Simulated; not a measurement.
# Angle-resolved view of the (111) face of CsCl-type BaZn (slab Ba6Zn5)

Aim: the bands that angle-resolved photoemission would see on the (111) face of CsCl-type BaZn (slab Ba6Zn5), and the vacuum level.

Method: DFT, PBEsol, plane-wave PAW, default files, scalar-relativistic, in the first sound run; inputs show where later runs differ.

Report form: the programs' logs are mostly left out.

### 1. Set-up

It takes space group Pm-3m (No. 221, cubic). Conventional cell: a = 4.079 Å, b = 4.079 Å, c = 4.079 Å, α = 90.00°, β = 90.00°, γ = 90.00°. Ba has 8 Zn at 3.53 Å nearest. Nearest to Zn lie 8 Ba at 3.53 Å. Farther neighbours are not listed.

### 2. The crystal that the slab is cut from

The crystal itself, as given and without relaxation, is the reference for what the surface changes.

input.yaml reads:

```yaml
crystal:
  lattice:
    - [4.07851334, 0.0, 0.0]
    - [0.0, 4.07851334, 0.0]
    - [0.0, 0.0, 4.07851334]
  atoms:
    - { symbol: Ba, position: [0.0, 0.0, 0.0] }
    - { symbol: Zn, position: [0.5, 0.5, 0.5] }
kpoints:
  mp_grid: { grid: [6, 6, 6] }
scf:
  occupations: { method: fermi_dirac, width: 0.05 }
  n_extra_bands: 4
hamiltonian:
  xc: pbesol
  pseudopotentials: { kind: paw }
output:
  forces: true
  stress: true
```

Command:

```console
$ dft run input.yaml --threads 4 --pin off --max-ram 14336MiB --backend cpu --events-out ev --progress --plain --runs-dir out
```

Run time: 0.67 s. Hardware: 4 threads of Arm Neoverse V1, shared host; peak memory 0.35 GiB; 2 s of CPU time.

Numbers from this step:

```
free energy             : -9143.7837 eV
energy at zero smearing : -9143.7789 eV
smearing term TS        : 0.009635 eV
Fermi energy            : 7.675 eV
symmetry operations     : 48
pressure                : -1.178 GPa
```

The run ends at a pressure of -1.18 GPa.

### 3. Relaxation

System of this step: Ba6Zn5. The cell holds 11 atoms: 6 Ba and 5 Zn. Cell: a = 5.768 Å, b = 5.768 Å, c = 24.774 Å, α = 90.0°, β = 90.0°, γ = 60.0°. It derives from BaZn. How the cell was made: not stoichiometric; both faces alike. Regions: L1, 1 atom (1 Ba); L2, 1 atom (1 Zn); L3, 1 atom (1 Ba); mid, 3 atoms (2 Ba and 1 Zn); rest, 5 atoms (3 Zn and 2 Ba). Vacuum lies along c.

Levels and vacuum steps follow bond lengths, so the atoms are relaxed first. 5 atoms are held to stand for the bulk.

input.yaml reads:

```yaml
crystal:
  lattice:
    - [5.7678888797, 0.0, 0.0]
    - [2.8839444399, 4.9951382961, 0.0]
    - [0.0, 0.0, 24.7736538737]
  atoms:
    - { symbol: Ba, position: [0.0, 0.0, 0.737624493] }
    - { symbol: Zn, position: [0.333333333, 0.333333333, 0.690099594] }
    - { symbol: Ba, position: [0.666666667, 0.666666667, 0.642574696] }
    - { symbol: Zn, position: [0.0, 0.0, 0.595049797] }
    - { symbol: Ba, position: [0.333333333, 0.333333333, 0.547524899] }
    - { symbol: Zn, position: [0.666666667, 0.666666667, 0.5] }
    - { symbol: Ba, position: [0.0, 0.0, 0.452475101] }
    - { symbol: Zn, position: [0.333333333, 0.333333333, 0.404950203] }
    - { symbol: Ba, position: [0.666666667, 0.666666667, 0.357425304] }
    - { symbol: Zn, position: [0.0, 0.0, 0.309900406] }
    - { symbol: Ba, position: [0.333333333, 0.333333333, 0.262375507] }
kpoints:
  mp_grid: { grid: [6, 6, 1] }
scf:
  occupations: { method: fermi_dirac, width: 0.05 }
  n_extra_bands: 10
hamiltonian:
  xc: pbesol
  pseudopotentials: { kind: paw }
output:
  forces: true
  write_potential: true
  volumetric_format: []
relax:
  f_tol: 0.03
  max_steps: 45
  constraints: [{ sites: [3, 4, 5, 6, 7] }]
```

Wall time 32 s (4 threads); peak memory 1.6 GiB.

The steps of the relaxation:

| step | energy less that of the first step (eV) | largest force component (eV/Å) |
| --- | --- | --- |
| 1 | 0.0000 | 0.2671 |
| 2 | -0.0823 | 0.1115 |
| 3 | -0.1079 | 0.0559 |
| 4 | -0.1134 | 0.0112 |

The run keeps the 12 symmetry operations that it works with, so distortions that break them were not tested.

The atoms that moved most (Å):

```csv
atom,dx,dy,dz,length
Zn10,0.000,0.000,0.228,0.228
Zn2,0.000,0.000,-0.228,0.228
Ba9,0.000,0.000,0.211,0.211
Ba3,0.000,0.000,-0.211,0.211
Ba11,0.000,0.000,0.182,0.182
Ba1,0.000,0.000,-0.182,0.182
```

Numbers from this step:

| Property | Result |
| --- | --- |
| free energy | -51580.1795 eV |
| energy at zero smearing | -51580.1324 eV |
| smearing term TS | 0.09419 eV |
| Fermi energy | 3.220 eV |
| symmetry operations | 12 |
| work function, upper face | 2.282 eV |
| work function, lower face | 2.282 eV |

The relaxation ends 10 meV an atom lower, with a largest force component of 0.011 eV/Å on the free atoms.

### 4. Bands by layer

The main run: bands along the zone's path, each state's share in the top and middle regions, the DOS and the planar potential.

input.yaml reads:

```yaml
crystal:
  lattice:
    - [5.7678888797, 0.0, 0.0]
    - [2.8839444399, 4.995138296, 0.0]
    - [0.0, 0.0, 24.7736538737]
  atoms:
    - { symbol: Ba, position: [0.0, 0.0, 0.7302826512] }
    - { symbol: Zn, position: [0.3333333333, 0.3333333333, 0.6809050461] }
    - { symbol: Ba, position: [0.6666666667, 0.6666666667, 0.6340444746] }
    - { symbol: Zn, position: [0.0, 0.0, 0.595049797] }
    - { symbol: Ba, position: [0.3333333333, 0.3333333333, 0.547524899] }
    - { symbol: Zn, position: [0.6666666667, 0.6666666667, 0.5] }
    - { symbol: Ba, position: [0.0, 0.0, 0.452475101] }
    - { symbol: Zn, position: [0.3333333333, 0.3333333333, 0.404950203] }
    - { symbol: Ba, position: [0.6666666667, 0.6666666667, 0.3659555254] }
    - { symbol: Zn, position: [0.0, 0.0, 0.3190949539] }
    - { symbol: Ba, position: [0.3333333333, 0.3333333333, 0.2697173488] }
kpoints:
  mp_grid: { grid: [6, 6, 1] }
scf:
  occupations: { method: fermi_dirac, width: 0.05 }
  n_extra_bands: 22
hamiltonian:
  xc: pbesol
  pseudopotentials: { kind: paw }
output:
  forces: true
  write_potential: true
  volumetric_format: []
  dos:
    projected: true
    de: 0.05
    e_range: [-30, 12]
    method: { smearing: { sigma: 0.15, scheme: gaussian } }
  eigenstates:
    kpoints:
      - [-0.33333333, 0.33333333, 0.0]
      - [-0.375, 0.3125, 0.0]
      - [-0.41666667, 0.29166667, 0.0]
      - [-0.45833333, 0.27083333, 0.0]
      - [0.5, 0.25, 0.0]
      - [0.45833333, 0.22916667, 0.0]
      # [... 30 more points ...]
      - [-0.375, 0.25, 0.0]
      - [-0.35416667, 0.29166667, 0.0]
    e_range: [-8.0, 4.0]
    unfold:
      supercell_matrix: [[1, 0, 0], [0, 1, 0], [0, 0, 1]]
      layers:
        axis: 3
        edges: [0.108256, 0.385453, 0.385553, 0.614446, 0.614546, 0.891743]
```

Wall time 56 s (4 threads); peak memory 2.2 GiB; 3.7 min of CPU time.

This step gave:

* zero of energy: Fermi level
* share of occupied states in no projected shell: 0.0556 of the occupied states in the window
* DOS at the Fermi level: 10.92 states/eV/cell
* work function, upper face: 2.281 eV
* work function, lower face: 2.281 eV

A(k,E), total over k along the path and E. Zero: Fermi level.

Values in eV⁻¹, 12 rows by 16 columns, each cell a mean:
```
 8.8  8.5  8.3  7.8  6.8  5.7  4.9  5.2  6.1  6.9  7.7  8.0  7.8  8.1  8.7  8.9
 6.2  7.0  7.0  6.1  4.8  4.3  4.6  4.5  4.4  5.4  6.6  7.3  7.6  7.6  6.9  6.2
 5.3  4.9  4.5  4.8  6.2  7.3  7.4  7.4  7.0  5.7  5.2  6.2  7.2  6.5  5.5  5.4
 4.2  4.6  5.4  5.8  5.2  4.3  4.2  4.2  4.6  5.4  5.2  4.0  3.1  3.6  4.3  4.3
 2.3  2.2  1.9  1.8  2.3  3.0  3.3  3.2  2.8  2.1  1.8  1.7  1.7  1.7  1.9  2.3
 0.6  0.5  0.5  0.5  0.6  0.8  1.1  1.0  0.7  0.6  0.6  0.7  0.8  0.7  0.6  0.6
 1.9  1.8  1.8  2.0  2.0  1.9  1.7  1.8  2.0  2.0  1.9  1.7  1.6  1.6  1.8  1.9
 3.5  3.6  3.3  2.6  2.0  1.6  1.5  1.6  1.8  2.3  2.9  3.6  3.8  3.8  3.6  3.5
 0.7  0.7  0.9  1.5  1.9  2.0  1.9  1.9  2.0  1.7  1.3  0.8  0.7  0.7  0.7  0.7
 1.1  1.1  1.2  1.2  1.3  1.5  1.6  1.6  1.4  1.2  1.2  1.1  1.1  1.1  1.1  1.1
11.6 11.6 11.6 11.7 11.8 11.8 11.9 11.8 11.8 11.7 11.7 11.6 11.6 11.6 11.6 11.6
13.3 13.3 13.3 13.2 13.1 13.1 13.1 13.1 13.1 13.2 13.2 13.3 13.3 13.3 13.3 13.3
```
Columns: k along the path (Å⁻¹) from 0 to 1.72; rows upwards: E (eV) from -7.7 to 2.55.

A(k,E), top over k along the path and E. Zero: Fermi level.

Ten even steps from '_' (0.14 eV⁻¹) to '@' (5.76 eV⁻¹), each cell a mean:
```
========----------------------------------==================
==============--::::..........::::------====================
------====--::::..................::::--==============------
--------------==--------====----------------::::::::::------
------::::::::::--------------==----::::::------------------
::::::::::::::....::::::::::::::....::::------------::::::::
....::::::----::::::::::::::::::::::::::::....__............
..............::::::::::::::::::::::......__________........
____________________________________________________________
____________________________________________________________
____________________________________________________________
____________________________________________________________
..............______________________........................
..............________________________......::::::::........
____________________________________________________________
____________________________________________________________
____________________________________________________________
____________________________________________________________
____________________________________________________________
============================================================
@@@@@@@@@@@@@@@@@@@@@@@@@@@@@@@@@@@@@@@@@@@@@@@@@@@@@@@@@@@@
............................................................
```
Columns: k along the path (Å⁻¹) from 0 to 1.72; rows upwards: E (eV) from -7.7 to 2.55.

A(k,E), middle over k along the path and E. Zero: Fermi level.

Ten even steps from '_' (0.2 eV⁻¹) to '@' (14.3 eV⁻¹), each cell a mean:
```
............................................................
::::::::::::::......__________........::::..........::::::::
..............________________________........::::::........
............................................................
____________..........::::::::........................______
______......____........................................____
__..................__________............__________......__
........________....................____________________....
____________________________________________________________
____________________________________________________________
____________________________________________________________
____________________________________________________________
......________________________________________________......
..........______________________________....................
____________________________________________________________
____________________________________________________________
____________________________________________________________
____________________________________________________________
______________________........______________________________
++++++++++++++++++++++++++++++++++++++++++++++++++++++++++++
@@@@@@@@@@@@@@@@@@@@@@@@@@@@@@@@@@@@@@@@@@@@@@@@@@@@@@@@@@@@
............................................................
```
Columns: k along the path (Å⁻¹) from 0 to 1.72; rows upwards: E (eV) from -7.7 to 2.55.

Peaks of A(k,E) at the labelled points: for each region the eleven nearest the zero at most, each over 6 % of that point's highest, and the highest may be left out; weight and spread sum the levels within three half widths or 0.3 eV, so near peaks share levels. Peaks of the spectral function, the first 40 of 66 rows:

```csv
point,weight on,E (eV),A (1/eV),weight near the peak,rms spread of levels (eV)
K,total,-6.92,37.74,25,0.048
K,total,-3.56,6.965,5,0.088
K,total,-0.82,6.088,4,0.093
K,total,-0.16,4.669,4,0.392
K,total,0.5,7.118,7,0.252
K,total,0.98,6.902,9,0.41
K,total,1.86,9.799,9,0.222
K,total,2.6,10.46,9,0.225
K,top,-6.94,8.297,5.301,0.029
K,top,-3.54,1.73,1.293,0.096
K,top,-0.8,1.475,0.972,0.107
K,top,-0.14,1.511,1.365,0.401
K,top,0.52,2.713,2.558,0.242
K,top,0.98,2.275,3.338,0.419
K,top,2.12,2.785,4.819,0.413
K,top,2.6,3.781,3.182,0.219
K,middle,-6.9,21.6,14.39,0.05
K,middle,-3.56,3.505,2.412,0.077
K,middle,-0.84,3.149,2.053,0.078
K,middle,-0.16,1.643,1.267,0.372
K,middle,0.48,1.691,1.873,0.266
K,middle,1,2.339,2.015,0.348
K,middle,1.86,4.558,3.7,0.181
K,middle,2.58,2.717,2.432,0.235
Γ,total,-6.9,37.34,25,0.053
Γ,total,-5.14,2.383,2,0.284
Γ,total,-4.58,2.274,2,0.284
Γ,total,-1.1,5.592,5,0.223
Γ,total,-0.66,4.906,6,0.331
Γ,total,0.2,6.738,8,0.337
Γ,total,0.8,10.24,8,0.196
Γ,total,1.52,4.617,3,0.274
Γ,top,-4.58,0.73,0.554,0.27
Γ,top,-3.8,0.588,0.275,0
Γ,top,-3.16,0.551,0.247,0
Γ,top,-2.56,0.534,0.246,0
Γ,top,-1.08,1.403,1.407,0.221
Γ,top,-0.66,1.644,1.84,0.335
Γ,top,-0.2,1.408,2.111,0.381
Γ,top,0.22,2.082,2.775,0.38
```

The DOS has structure finer than the step of the table below, so its rows give means over 2 eV, whole bins alone (the curve runs from -30.0 to 2.33 eV). Peaks (eV: height): total -28.1: 26.9, -14.3: 42.3, -13.6: 34.5, -6.9: 157; Zn 3d -6.9: 157; Ba 5d* 0.6: 7.57, 2.2: 10.6; Zn 4s -3.6: 11.6; Ba 6s -4.4: 1.35, -3.9: 1.41, -1.3: 2.71, -0.8: 5.02.

* holds the states left over by the projection beside any projected weight of its own, shared among the starred shells. DOS against E, zero at the Fermi level; means over each step; 7 of 9 lines; values in states/eV/cell:

| E (eV) | total | Zn 3d | Ba 5d* | Zn 4s | Ba 6s | Zn 4p* | Ba 5p |
| --- | --- | --- | --- | --- | --- | --- | --- |
| -28 | 4.48 | 0.00113 | 0 | 0.0166 | 0.0756 | 0 | 7.5e-4 |
| -26 | 0 | 0 | 0 | 0 | 0 | 0 | 0 |
| -24 | 0 | 0 | 0 | 0 | 0 | 0 | 0 |
| -22 | 0 | 0 | 0 | 0 | 0 | 0 | 0 |
| -20 | 0 | 0 | 0 | 0 | 0 | 0 | 0 |
| -18 | 0 | 0 | 0 | 0 | 0 | 0 | 0 |
| -16 | 0 | 0 | 0 | 0 | 0 | 0 | 0 |
| -14 | 17.2 | 0.0229 | 0 | 0.106 | 0.108 | 0 | 17.0 |
| -12 | 0.762 | 0.00125 | 0 | 3.6e-4 | 0.00235 | 0 | 0.757 |
| -10 | 0 | 0 | 0 | 0 | 0 | 0 | 0 |
| -8 | 6.37 | 6.35 | 0.00328 | 0.00226 | 0.00460 | 0.00273 | 0 |
| -6 | 18.7 | 18.6 | 0.00889 | 0.0329 | 0.0469 | 0.00741 | 0 |
| -4 | 4.75 | 0.0125 | 0.104 | 3.59 | 0.801 | 0.0870 | 0 |
| -2 | 1.06 | 0.00120 | 0.154 | 0.197 | 0.576 | 0.128 | 0 |
| 0 | 11.0 | 0.0127 | 4.39 | 0.421 | 2.50 | 3.66 | 0 |

This run's widths, added to any smearing of the DOS itself: Gaussian 0.45 eV, Lorentzian 0.1 eV plus 0.08 an eV of depth. The intensity by binding energy, zero at the Fermi level; values in % of the maximum within 13 eV:

| binding energy (eV) | 21.2 eV | 60 eV | 100 eV | 1486.7 eV | 8047.8 eV |
| --- | --- | --- | --- | --- | --- |
| 0 | 42.3 | 1.35 | 0.531 | 4.20 | 6.51 |
| 2 | 2.11 | 0.695 | 0.633 | 1.26 | 2.08 |
| 4 | 4.45 | 2.36 | 2.12 | 6.21 | 14.4 |
| 6 | 17.6 | 17.2 | 17.3 | 18.0 | 4.25 |
| 8 | 12.3 | 12.5 | 12.4 | 13.0 | 4.20 |
| 10 | 1.50 | 1.75 | 1.57 | 3.49 | 5.80 |
| 12 | - | 1.71 | 0.935 | 10.6 | 27.7 |
| 14 | - | 7.69 | 2.54 | 45.0 | 119 |
| 16 | - | 1.20 | 0.482 | 5.74 | 14.9 |
| 18 | - | 0.380 | 0.204 | 1.76 | 4.70 |
| 20 | - | 0.216 | 0.137 | 1.02 | 3.00 |
| 22 | - | 0.163 | 0.117 | 0.896 | 3.07 |
| 24 | - | 0.166 | 0.133 | 1.22 | 4.85 |
| 26 | - | 0.285 | 0.254 | 2.96 | 13.0 |
| 28 | - | 0.941 | 0.879 | 11.2 | 50.5 |

Maxima picked by a test of local sharpness, so broad peaks and shoulders can be missing; peaks within 0.45 eV of a curve's cut are left out. Valence peaks, by row:

```
photon energy (eV)  binding energy (eV)  height (% of the maximum within 13 eV)  main shell  its share (%)
              21.2                  6.9                                     100       Zn 3d          99.48
              21.2                  3.5                                   6.812      Ba 5d*          59.81
              21.2                 0.35                                    70.5      Ba 5d*          94.05
                60                14.15                                   7.863       Ba 5p          95.87
                60                  6.9                                     100       Zn 3d          99.89
               100                  6.9                                     100       Zn 3d          99.96
              1487                28.35                                   11.74       Ba 5s          98.42
              1487                13.55                                   49.66       Ba 5p          98.82
              1487                  6.9                                     100       Zn 3d          99.26
              1487                 3.55                                   8.762       Zn 4s          75.23
              1487                  0.4                                   7.007      Ba 5d*             54
              8048                 28.3                                    52.8       Ba 5s          99.14
              8048                 13.5                                   133.9       Ba 5p          99.32
              8048                  6.9                                   15.77       Zn 3d          86.97
              8048                 3.55                                   23.13       Zn 4s          88.75
              8048                  0.5                                   11.84       Ba 6s          54.31
```

[end of part 1 of 3]

[Logs are printed without paths, hosts, clocks, repeated set-up lines and the standing remarks that a program may print on its own settings, such as how far it seeks lower states.]

[Hosts, paths, dates, database ids (printed as entryN), source tags and the programs' standing remarks are cut or masked in the printed files.]

[Maps of the electrostatic potential energy from the program leave out the sawtooth potential of an applied field or a dipole correction, so their vacuum need not be flat; work functions include it.]
